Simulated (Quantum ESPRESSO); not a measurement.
# Carriers in BeSe

Wanted: the gap, valleys, effective masses and constant-relaxation-time transport of BeSe.

Main program and level: Quantum ESPRESSO 7.5; DFT PBE, scalar-relativistic, plane waves, PseudoDojo norm-conserving pseudopotentials, table sr-pbe-0.4.1-standard.

The database entry behind the starting cell differs from later determinations by our own check (about 1.3 % short), so it need not match the best structure at ambient conditions.

## 1. The structure

Symmetry: F-43m, No. 216, cubic system. The conventional cell has a = 5.070 Å, b = 5.070 Å, c = 5.070 Å, α = 90.00°, β = 90.00°, γ = 90.00°. Nearest to Be lie 4 Se at 2.20 Å. Nearest to Se lie 4 Be at 2.20 Å. Farther neighbours and most contacts between anions are not listed.

## 2. A first look on a coarse mesh

A coarse mesh with broad smearing shows cheaply whether there is a gap and how far the cell is from rest. The later settings follow from it.

File probe.in:

```
 &control
    calculation='scf',
    prefix='x',
    outdir='./tmp',
    pseudo_dir='./pseudo',
    tprnfor=.true.,
    tstress=.true.,
    verbosity='high',
 /
 &system
    ibrav=0,
    nat=2,
    ntyp=2,
    ecutwfc=88.0,
    occupations='smearing',
    smearing='gaussian',
    degauss=0.01,
 /
 &electrons
    conv_thr=1.0d-07,
    mixing_beta=0.7,
    electron_maxstep=100,
 /
ATOMIC_SPECIES
 Be      9.0122  Be.upf
 Se     78.9710  Se.upf
CELL_PARAMETERS angstrom
     0.000000000    2.535000000    2.535000000
     2.535000000    0.000000000    2.535000000
     2.535000000    2.535000000    0.000000000
ATOMIC_POSITIONS crystal
 Be     0.000000000   0.000000000   0.000000000
 Se     0.750000000   0.750000000   0.750000000
K_POINTS automatic
 6 6 6 0 0 0
```

On the command line:

```
$ OMP_NUM_THREADS=1 mpirun -n 4 pw.x -nk 4 -in probe.in > probe.out
```

The log of the run:

```text
Program PWSCF v.7.5

     This program is part of the open-source Quantum ESPRESSO suite
     for quantum simulation of materials; please cite
         "P. Giannozzi et al., J. Phys.:Condens. Matter 21 395502 (2009);
         "P. Giannozzi et al., J. Phys.:Condens. Matter 29 465901 (2017);
         "P. Giannozzi et al., J. Chem. Phys. 152 154105 (2020);
     in publications or presentations arising from this work. More details at

     Message from routine setup:
     using ibrav=0 with symmetry is DISCOURAGED, use correct ibrav instead

     G-vector sticks info
     --------------------
     sticks:   dense  smooth     PW     G-vecs:    dense   smooth      PW
     Sum        1111    1111    313                24357    24357    3839

     Using Slab Decomposition

     bravais-lattice index     =            0
     lattice parameter (alat)  =       6.7747  a.u.
     unit-cell volume          =     219.8672 (a.u.)^3
     number of atoms/cell      =            2
     number of atomic types    =            2
     number of electrons       =        20.00
     number of Kohn-Sham states=           14
     kinetic-energy cutoff     =      88.0000  Ry
     charge density cutoff     =     352.0000  Ry
     scf convergence threshold =      1.0E-07
     mixing beta               =       0.7000
     number of iterations used =            8  plain     mixing
     Exchange-correlation= PBE
                           (   1   4   3   4   0   0   0)

     celldm(1)=   6.774727  celldm(2)=   0.000000  celldm(3)=   0.000000
     celldm(4)=   0.000000  celldm(5)=   0.000000  celldm(6)=   0.000000

     crystal axes: (cart. coord. in units of alat)
               a(1) = (   0.000000   0.707107   0.707107 )
               a(2) = (   0.707107   0.000000   0.707107 )
               a(3) = (   0.707107   0.707107   0.000000 )

     reciprocal axes: (cart. coord. in units 2 pi/alat)
               b(1) = ( -0.707107  0.707107  0.707107 )
               b(2) = (  0.707107 -0.707107  0.707107 )
               b(3) = (  0.707107  0.707107 -0.707107 )

     PseudoPot. # 1 for Be read from file:
     ./pseudo/Be.upf
     Pseudo is Norm-conserving, Zval =  4.0
     Using radial grid of 1358 points,  4 beta functions with:
                l(1) =   0
                l(2) =   0
                l(3) =   1
                l(4) =   1

     PseudoPot. # 2 for Se read from file:
     ./pseudo/Se.upf
     Pseudo is Norm-conserving + core correction, Zval = 16.0
     Using radial grid of 1214 points,  6 beta functions with:
                l(1) =   0
                l(2) =   0
                l(3) =   1
                l(4) =   1
                l(5) =   2
                l(6) =   2

     atomic species   valence    mass     pseudopotential
     Be                4.00     9.01220     Be( 1.00)
     Se               16.00    78.97100     Se( 1.00)

     24 Sym. Ops. (no inversion) found

                                    s                        frac. trans.

      isym =  1     identity

 cryst.   s( 1) = (     1          0          0      )
                  (     0          1          0      )
                  (     0          0          1      )

 cart.    s( 1) = (  1.0000000 -0.0000000  0.0000000 )
                  ( -0.0000000  1.0000000  0.0000000 )
                  ( -0.0000000  0.0000000  1.0000000 )

      isym =  2     180 deg rotation - cart. axis [0,0,1]

 cryst.   s( 2) = (     0          1         -1      )
                  (     1          0         -1      )
                  (     0          0         -1      )

 cart.    s( 2) = ( -1.0000000  0.0000000  0.0000000 )
                  (  0.0000000 -1.0000000  0.0000000 )
                  (  0.0000000 -0.0000000  1.0000000 )

      isym =  3     180 deg rotation - cart. axis [0,1,0]

 cryst.   s( 3) = (     0         -1          1      )
                  (     0         -1          0      )
                  (     1         -1          0      )

 cart.    s( 3) = ( -1.0000000 -0.0000000 -0.0000000 )
                  (  0.0000000  1.0000000 -0.0000000 )
                  (  0.0000000  0.0000000 -1.0000000 )

      isym =  4     180 deg rotation - cart. axis [1,0,0]

 cryst.   s( 4) = (    -1          0          0      )
                  (    -1          0          1      )
                  (    -1          1          0      )

 cart.    s( 4) = (  1.0000000  0.0000000 -0.0000000 )
                  ( -0.0000000 -1.0000000 -0.0000000 )
                  ( -0.0000000 -0.0000000 -1.0000000 )

      isym =  5     120 deg rotation - cart. axis [-1,-1,-1]

 cryst.   s( 5) = (     0          0          1      )
[...]
cart.    s( 5) = (  0.0000000  1.0000000 -0.0000000 )
[...]
isym =  6     120 deg rotation - cart. axis [-1,1,1]

 cryst.   s( 6) = (     1         -1          0      )
[...]
cart.    s( 6) = ( -0.0000000 -1.0000000 -0.0000000 )
[...]
isym =  7     120 deg rotation - cart. axis [1,1,-1]

 cryst.   s( 7) = (    -1          1          0      )
[...]
cart.    s( 7) = ( -0.0000000  1.0000000  0.0000000 )
[...]
isym =  8     120 deg rotation - cart. axis [1,-1,1]

 cryst.   s( 8) = (     0          0         -1      )
[...]
cart.    s( 8) = (  0.0000000 -1.0000000  0.0000000 )
[...]
isym =  9     120 deg rotation - cart. axis [1,1,1]

 cryst.   s( 9) = (     0          1          0      )
[...]
cart.    s( 9) = ( -0.0000000  0.0000000  1.0000000 )
[...]
isym = 10     120 deg rotation - cart. axis [-1,1,-1]

 cryst.   s(10) = (    -1          0          1      )
[...]
cart.    s(10) = (  0.0000000 -0.0000000  1.0000000 )
[...]
isym = 11     120 deg rotation - cart. axis [1,-1,-1]

 cryst.   s(11) = (     1          0         -1      )
[...]
cart.    s(11) = (  0.0000000  0.0000000 -1.0000000 )
[...]
isym = 12     120 deg rotation - cart. axis [-1,-1,1]

 cryst.   s(12) = (     0         -1          0      )
[...]
cart.    s(12) = ( -0.0000000 -0.0000000 -1.0000000 )
[...]
isym = 13     inv. 180 deg rotation - cart. axis [1,1,0]

 cryst.   s(13) = (     1          0         -1      )
[...]
cart.    s(13) = (  0.0000000 -1.0000000  0.0000000 )
[...]
isym = 14     inv. 180 deg rotation - cart. axis [1,-1,0]

[...]
k = 0.2357 0.0000-0.0000 (  3058 PWs)   bands (ev):

   -91.4334 -38.7086 -38.7080 -38.7080 -38.7010 -38.7006  -5.5730   6.3740
     7.1083   7.1083  12.4101  14.5439  14.8282  14.8282

     occupation numbers
     1.0000   1.0000   1.0000   1.0000   1.0000   1.0000   1.0000   1.0000
     1.0000   1.0000   0.0000   0.0000   0.0000   0.0000

          k = 0.3536 0.1179-0.1179 (  3060 PWs)   bands (ev):

   -91.4334 -38.7084 -38.7075 -38.7075 -38.7010 -38.7005  -5.0001   4.1890
     6.5225   6.5228  12.5840  14.7930  15.3514  15.7473

     occupation numbers
     1.0000   1.0000   1.0000   1.0000   1.0000   1.0000   1.0000   1.0000
     1.0000   1.0000   0.0000   0.0000   0.0000   0.0000

          k =-0.2357-0.4714 0.4714 (  3057 PWs)   bands (ev):

   -91.4334 -38.7079 -38.7074 -38.7073 -38.7008 -38.7005  -4.3974   2.5812
     5.7943   6.4575  12.8097  14.8556  15.4448  17.2980

     occupation numbers
     1.0000   1.0000   1.0000   1.0000   1.0000   1.0000   1.0000   1.0000
     1.0000   1.0000   0.0000   0.0000   0.0000   0.0000

          k =-0.1179-0.3536 0.3536 (  3069 PWs)   bands (ev):

   -91.4334 -38.7077 -38.7076 -38.7075 -38.7007 -38.7006  -4.5569   2.9571
     5.5186   6.9305  13.2762  14.8158  14.9361  17.7878

     occupation numbers
     1.0000   1.0000   1.0000   1.0000   1.0000   1.0000   1.0000   1.0000
     1.0000   1.0000   0.0000   0.0000   0.0000   0.0000

          k = 0.0000-0.2357 0.2357 (  3064 PWs)   bands (ev):

[...]
occupation numbers
[...]
k = 0.4714 0.0000-0.0000 (  3066 PWs)   bands (ev):

[...]
occupation numbers
[...]
k =-0.1179-0.5893 0.5893 (  3064 PWs)   bands (ev):

[...]
occupation numbers
[...]
k =-0.0000-0.4714 0.4714 (  3070 PWs)   bands (ev):

[...]
occupation numbers
[...]
k =-0.7071 0.0000 0.0000 (  3026 PWs)   bands (ev):

   -91.4334 -38.7088 -38.7065 -38.7065 -38.7014 -38.7000  -4.0027   2.8336
[...]
occupation numbers
     1.0000   1.0000   1.0000   1.0000   1.0000   1.0000   1.0000   1.0000
[...]
k =-0.2357-0.4714 0.7071 (  3071 PWs)   bands (ev):

   -91.4334 -38.7082 -38.7073 -38.7070 -38.7010 -38.7004  -4.4477   3.4883
[...]
occupation numbers
     1.0000   1.0000   1.0000   1.0000   1.0000   1.0000   1.0000   1.0000
     1.0000   1.0000   0.0000   0.0000   0.0000   0.0000

          k =-0.1179-0.3536 0.5893 (  3074 PWs)   bands (ev):

   -91.4334 -38.7077 -38.7076 -38.7067 -38.7009 -38.7004  -4.1120   3.0403
     4.4616   5.5845  13.8465  14.3607  17.1030  17.3987

     occupation numbers
     1.0000   1.0000   1.0000   1.0000   1.0000   1.0000   1.0000   1.0000
     1.0000   1.0000   0.0000   0.0000   0.0000   0.0000

          k =-0.7071 0.2357 0.0000 (  3076 PWs)   bands (ev):

   -91.4334 -38.7082 -38.7070 -38.7065 -38.7012 -38.7002  -3.9719   3.2476
     4.5193   4.7825  12.7483  14.1245  17.2865  18.0338

     occupation numbers
     1.0000   1.0000   1.0000   1.0000   1.0000   1.0000   1.0000   1.0000
     1.0000   1.0000   0.0000   0.0000   0.0000   0.0000

     the Fermi energy is     9.0838 ev

!    total energy              =    -270.49688471 Ry
     estimated scf accuracy    <       0.00000008 Ry
     smearing contrib. (-TS)   =      -0.00000000 Ry
     internal energy E=F+TS    =    -270.49688471 Ry

     The total energy is F=E-TS. E is the sum of the following terms:
     one-electron contribution =    -152.59397610 Ry
     hartree contribution      =      76.34799011 Ry
     xc contribution           =     -53.37387516 Ry
     ewald contribution        =    -140.87702356 Ry

     convergence has been achieved in   5 iterations

     Forces acting on atoms (cartesian axes, Ry/au):

     atom    1 type  1   force =     0.00000000    0.00000000    0.00000000
     atom    2 type  2   force =    -0.00000000   -0.00000000   -0.00000000
     The non-local contrib.  to forces
     atom    1 type  1   force =     0.00000000    0.00000000   -0.00000000
     atom    2 type  2   force =     0.00000000   -0.00000000   -0.00000000
     The ionic contribution  to forces
     atom    1 type  1   force =     0.00000000    0.00000000    0.00000000
     atom    2 type  2   force =    -0.00000000    0.00000000    0.00000000
     The local contribution  to forces
     atom    1 type  1   force =     0.00000000    0.00000000    0.00000000
     atom    2 type  2   force =    -0.00000000   -0.00000000   -0.00000000
     The core correction contribution to forces
     atom    1 type  1   force =     0.00000000    0.00000000    0.00000000
     atom    2 type  2   force =    -0.00000000   -0.00000000   -0.00000000
     The Hubbard contrib.    to forces
     atom    1 type  1   force =     0.00000000    0.00000000    0.00000000
     atom    2 type  2   force =     0.00000000    0.00000000    0.00000000
     The SCF correction term to forces
     atom    1 type  1   force =     0.00000000    0.00000000    0.00000000
     atom    2 type  2   force =    -0.00000000    0.00000000    0.00000000

     Total force =     0.000000     Total SCF correction =     0.000000

     Computing stress (Cartesian axis) and pressure

          total   stress  (Ry/bohr**3)                   (kbar)     P=       55.72
   0.00037877   0.00000000   0.00000000           55.72        0.00        0.00
   0.00000000   0.00037877  -0.00000000            0.00       55.72       -0.00
   0.00000000  -0.00000000   0.00037877            0.00       -0.00       55.72

     kinetic stress (kbar)  77696.41      0.00     -0.00
                                0.00  77696.41      0.00
                                0.00      0.00  77696.41

     local   stress (kbar)  -2071.71     -0.00      0.00
                               -0.00  -2071.71     -0.00
                                0.00     -0.00  -2071.71

     nonloc. stress (kbar) -52228.28     -0.00     -0.00
                               -0.00 -52228.28      0.00
                               -0.00      0.00 -52228.28

     hartree stress (kbar)  17027.21      0.00      0.00
                                0.00  17027.21      0.00
                                0.00      0.00  17027.21

     exc-cor stress (kbar)   8201.94      0.00     -0.00
                                0.00   8201.94     -0.00
                               -0.00     -0.00   8201.94

     corecor stress (kbar) -17151.30     -0.00      0.00
                               -0.00 -17151.30      0.00
                                0.00      0.00 -17151.30

     ewald   stress (kbar) -31418.55      0.00      0.00
                                0.00 -31418.55      0.00
                                0.00      0.00 -31418.55

     hubbard stress (kbar)      0.00      0.00      0.00
                                0.00      0.00      0.00
                                0.00      0.00      0.00

     DFT-D   stress (kbar)      0.00      0.00      0.00
[...]
XDM     stress (kbar)      0.00      0.00      0.00
[...]
dft-nl  stress (kbar)      0.00      0.00      0.00
                                0.00      0.00      0.00
                                0.00      0.00      0.00

     TS-vdW  stress (kbar)      0.00      0.00      0.00
                                0.00      0.00      0.00
                                0.00      0.00      0.00

     MDB     stress (kbar)      0.00      0.00      0.00
                                0.00      0.00      0.00
                                0.00      0.00      0.00

     3D-RISM stress (kbar)      0.00      0.00      0.00
                                0.00      0.00      0.00
                                0.00      0.00      0.00

     Writing all to output data dir ./tmp/x.save/ :
     XML data file, charge density, pseudopotentials, collected wavefunctions

   JOB DONE.
```

Run time: 3.3 s. Hardware: 4 MPI ranks of Arm Neoverse V1, shared host; peak memory 0.08 GiB; 13 s of CPU time.

A gap read on the k-mesh alone can miss the band edges.

This step gave:

```yaml
free_energy: -3680.2976 eV
energy_per_atom: -1840.1488 eV
volume_per_atom: 16.29 Å³
pressure: 5.572 GPa
gap_on_the_ground_state_mesh: 2.535 eV
```

The cell starts compressed (5.6 GPa), and the mesh shows a gap of 2.53 eV.

(Part 1 of 4 ends here.)

[Launcher and loader lines and one remark on files are left out of these logs.]

[Logs are printed without paths, hosts, clocks, repeated set-up lines and the standing remarks that a program may print on its own settings, such as how far it seeks lower states.]

[Hosts, paths, dates, database ids (printed as entryN), source tags and the programs' standing remarks are cut or masked in the printed files.]
